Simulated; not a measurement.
# Preparing LaNbO4 (I4_1/a) as a host crystal

Aim: the runs on the perfect crystal LaNbO4 (I4_1/a) that a defect calculation needs first.

Program: an electronic-structure code. Level of theory: plane-wave PAW DFT, LDA; single point of the host's primitive cell on a dense mesh, in the first sound run; inputs show where later runs differ. Results are calculated unless marked as measured.

Report form: the programs' logs are mostly left out.

## Step 1: The structure

The structure is tetragonal, space group I4_1/a (No. 88). The conventional cell has a = 5.327 Å, b = 5.327 Å, c = 11.315 Å, α = 90.00°, β = 90.00°, γ = 90.00°. La has 8 O at 2.46 Å nearest. Nb has 4 O at 1.86 Å nearest. O has 1 Nb at 1.86 Å and 2 La at 2.46 Å nearest. Farther neighbours and most contacts between anions are not listed.

## Step 2: Primitive cell on a dense mesh

A dense mesh gives the host's converged energy, against which the supercell's sampling is tested.

The input, dense/input.yaml:

```yaml
crystal:
  lattice:
    - [-2.6634128982, 2.6634128982, 5.6574430435]
    - [2.6634128982, -2.6634128982, 5.6574430435]
    - [2.6634128982, 2.6634128982, -5.6574430435]
  atoms:
    - { symbol: La, position: [0.0, 0.0, 0.0] }
    - { symbol: La, position: [0.75, 0.25, 0.5] }
    - { symbol: Nb, position: [0.5, 0.5, 0.0] }
    - { symbol: Nb, position: [0.25, 0.75, 0.5] }
    - { symbol: O, position: [0.6515750928, 0.5803471462, 0.4094393592] }
    - { symbol: O, position: [0.3303471462, 0.4209077871, 0.4287720534] }
    - { symbol: O, position: [0.9921357336, 0.9015750928, 0.5712279466] }
    - { symbol: O, position: [0.1709077871, 0.2421357336, 0.5905606408] }
    - { symbol: O, position: [0.5790922129, 0.0078642664, 0.9094393592] }
    - { symbol: O, position: [0.7578642664, 0.3484249072, 0.9287720534] }
    - { symbol: O, position: [0.4196528538, 0.8290922129, 0.0712279466] }
    - { symbol: O, position: [0.0984249072, 0.6696528538, 0.0905606408] }
basis:
  ecutwfc: 420
  xc_grid: 2
hamiltonian:
  xc: lda
kpoints:
  mp_grid: { grid: [7, 7, 7] }
scf:
  occupations: { method: fermi_dirac, width: 0.01 }
  max_iter: 80
```

Launch:

```console
> dft run input.yaml --threads 4 --pin off --max-ram 15073MiB --backend cpu --events-out ev --progress --plain --runs-dir out
```

Elapsed: 6.4 s, on 4 threads of Arm Neoverse V1, shared host; peak memory 0.79 GiB; 24 s of CPU time.

## Step 3: Self-consistent run

This step: plane-wave PAW DFT, LDA; single point of the defect-free supercell, a test of its k-points.

System of this step: LaNbO4 (I4_1/a). The cell holds 144 atoms: 24 La, 24 Nb and 96 O. Cell: a = 13.593 Å, b = 13.593 Å, c = 20.390 Å, α = 133.9°, β = 133.9°, γ = 67.3°.

The input, pristine.sampling/input.yaml:

```yaml
crystal:
  lattice:
    - [-5.3268257964, 5.3268257964, 11.3148860869]
    - [5.3268257964, -5.3268257964, 11.3148860869]
    - [7.9902386946, 7.9902386946, -16.9723291304]
  atoms:
    - { symbol: La, position: [0.0, 0.0, 0.0] }
    - { symbol: La, position: [0.375, 0.125, 0.1666666667] }
    - { symbol: Nb, position: [0.25, 0.25, 0.0] }
    - { symbol: Nb, position: [0.125, 0.375, 0.1666666667] }
    - { symbol: O, position: [0.3257875464, 0.2901735731, 0.1364797864] }
    - { symbol: O, position: [0.1651735731, 0.2104538936, 0.1429240178] }
    - { symbol: O, position: [0.4960678668, 0.4507875464, 0.1904093155] }
    - { symbol: O, position: [0.0854538936, 0.1210678668, 0.1968535469] }
    - { symbol: O, position: [0.2895461064, 0.0039321332, 0.3031464531] }
    - { symbol: O, position: [0.3789321332, 0.1742124536, 0.3095906845] }
    - { symbol: O, position: [0.2098264269, 0.4145461064, 0.0237426489] }
    - { symbol: O, position: [0.0492124536, 0.3348264269, 0.0301868803] }
    - { symbol: La, position: [0.0, 0.0, 0.3333333333] }
    - { symbol: La, position: [0.375, 0.125, 0.5] }
    - { symbol: Nb, position: [0.25, 0.25, 0.3333333333] }
    - { symbol: Nb, position: [0.125, 0.375, 0.5] }
    - { symbol: O, position: [0.3257875464, 0.2901735731, 0.4698131197] }
    - { symbol: O, position: [0.1651735731, 0.2104538936, 0.4762573511] }
    - { symbol: O, position: [0.4960678668, 0.4507875464, 0.5237426489] }
    - { symbol: O, position: [0.0854538936, 0.1210678668, 0.5301868803] }
    - { symbol: O, position: [0.2895461064, 0.0039321332, 0.6364797864] }
    - { symbol: O, position: [0.3789321332, 0.1742124536, 0.6429240178] }
    - { symbol: O, position: [0.2098264269, 0.4145461064, 0.3570759822] }
    - { symbol: O, position: [0.0492124536, 0.3348264269, 0.3635202136] }
    - { symbol: La, position: [0.0, 0.0, 0.6666666667] }
    - { symbol: La, position: [0.375, 0.125, 0.8333333333] }
    - { symbol: Nb, position: [0.25, 0.25, 0.6666666667] }
    - { symbol: Nb, position: [0.125, 0.375, 0.8333333333] }
    - { symbol: O, position: [0.3257875464, 0.2901735731, 0.8031464531] }
    - { symbol: O, position: [0.1651735731, 0.2104538936, 0.8095906845] }
[... 108 atom lines left out ...]
    - { symbol: O, position: [0.9960678668, 0.9507875464, 0.8570759822] }
    - { symbol: O, position: [0.5854538936, 0.6210678668, 0.8635202136] }
    - { symbol: O, position: [0.7895461064, 0.5039321332, 0.9698131197] }
    - { symbol: O, position: [0.8789321332, 0.6742124536, 0.9762573511] }
    - { symbol: O, position: [0.7098264269, 0.9145461064, 0.6904093155] }
    - { symbol: O, position: [0.5492124536, 0.8348264269, 0.6968535469] }
basis:
  ecutwfc: 420
  xc_grid: 2
hamiltonian:
  xc: lda
kpoints:
  mp_grid: { grid: [1, 1, 1] }
scf:
  occupations: { method: fermi_dirac, width: 0.01 }
  max_iter: 80
```

Elapsed: 46 s, on 4 threads; peak memory 3.6 GiB.

This step gave:

- energy over dense mesh: 2.31e-4 eV/atom

## Step 4: Defect free supercell relaxed from its symmetric sites

This cell, the one that will hold the defects, is built from the relaxed host. Its coarser k-points can move the atoms a little, so it is relaxed from the symmetric sites, as the reference for the test of stability.

This step: plane-wave PAW DFT, LDA; relaxation of the defect-free supercell from its symmetric sites.

pristine.symmetric/input.yaml, as its differences from pristine.sampling/input.yaml of step 3:

```diff
@@ -53 +53,12 @@
   max_iter: 80
+output:
+  forces: true
+relax:
+  f_tol: 0.01
+  max_steps: 60
+  escape_saddle: false
+checkpoint:
+  write: "../pristine.symmetric.run"
+  compress: false
+  write_wavefunctions: false
+  write_every: 100000
```

Wall time 74 s (4 threads); peak memory 3.6 GiB.

Hardly anything moved in the relaxation; the energy changed by under 0.2 meV an atom.

## Step 5: Defect free supercell relaxed from displaced atoms

This step: plane-wave PAW DFT, LDA; relaxation of the defect-free supercell from random displacements, a test of the host's stability.

pristine.rattled/input.yaml, as its differences from pristine.symmetric/input.yaml of step 4:

```diff
@@ -57,6 +57,6 @@
   f_tol: 0.01
-  max_steps: 60
-  escape_saddle: false
+  max_steps: 120
+  random_displacement: { amplitude: 0.08, seed: 57 }
 checkpoint:
-  write: "../pristine.symmetric.run"
+  write: "../pristine.rattled.run"
   compress: false
```

The job ended after 3.6 min (4 threads; peak memory 3.7 GiB; 14 min of CPU time).

The steps of the relaxation:

```csv
step,energy less that of the first step (eV),largest force component (eV/Å)
1,0.0000,5.6213
2,-7.0598,1.7135
3,-9.0800,0.1350
4,-9.1072,0.0102
5,-9.1077,0.0043
```

The atoms that moved most (Å, from the sites as typed, ahead of the random displacement, the mean shift of all atoms taken out):

```
atom      dx      dy      dz  length
 O81   0.005  -0.011  -0.002   0.012
 O91   0.003   0.010   0.006   0.012
O128  -0.005   0.010   0.002   0.012
O116  -0.004   0.011   0.002   0.012
Nb87   0.002  -0.002  -0.011   0.012
 O44  -0.003   0.011   0.002   0.012
 O34  -0.003  -0.009  -0.006   0.012
 O82   0.002  -0.009  -0.007   0.012
```

The relaxation ends 63 meV an atom lower than the displaced start, with a largest force component of 0.0043 eV/Å.

## Step 6: Summary of results

```json
{"supercell relaxed in its symmetry less the displaced and relaxed one": "0.000 eV", "energy an atom at the zone centre alone less that on the dense mesh": "0.000 eV"}
```

What this shows: Step 5: The energy fell by 9.108 eV from the randomly displaced start; against the sites as typed, O81 ends farthest off, by 0.01 Å, once the mean shift is taken out. The displaced cell ends within 0.01 eV of the symmetric one relaxed in its symmetry, so no lower structure shows in this supercell. All at zero temperature.

[Logs are printed without paths, hosts, clocks, repeated set-up lines and the standing remarks that a program may print on its own settings, such as how far it seeks lower states.]

[Hosts, paths, dates, database ids (printed as entryN), source tags and the programs' standing remarks are cut or masked in the printed files.]

[Runs of the host that timed out are not shown.]

[For some hosts the program warned that the k-mesh of the response run may be too coarse for force constants and the static dielectric constant; such warnings are not always shown.]
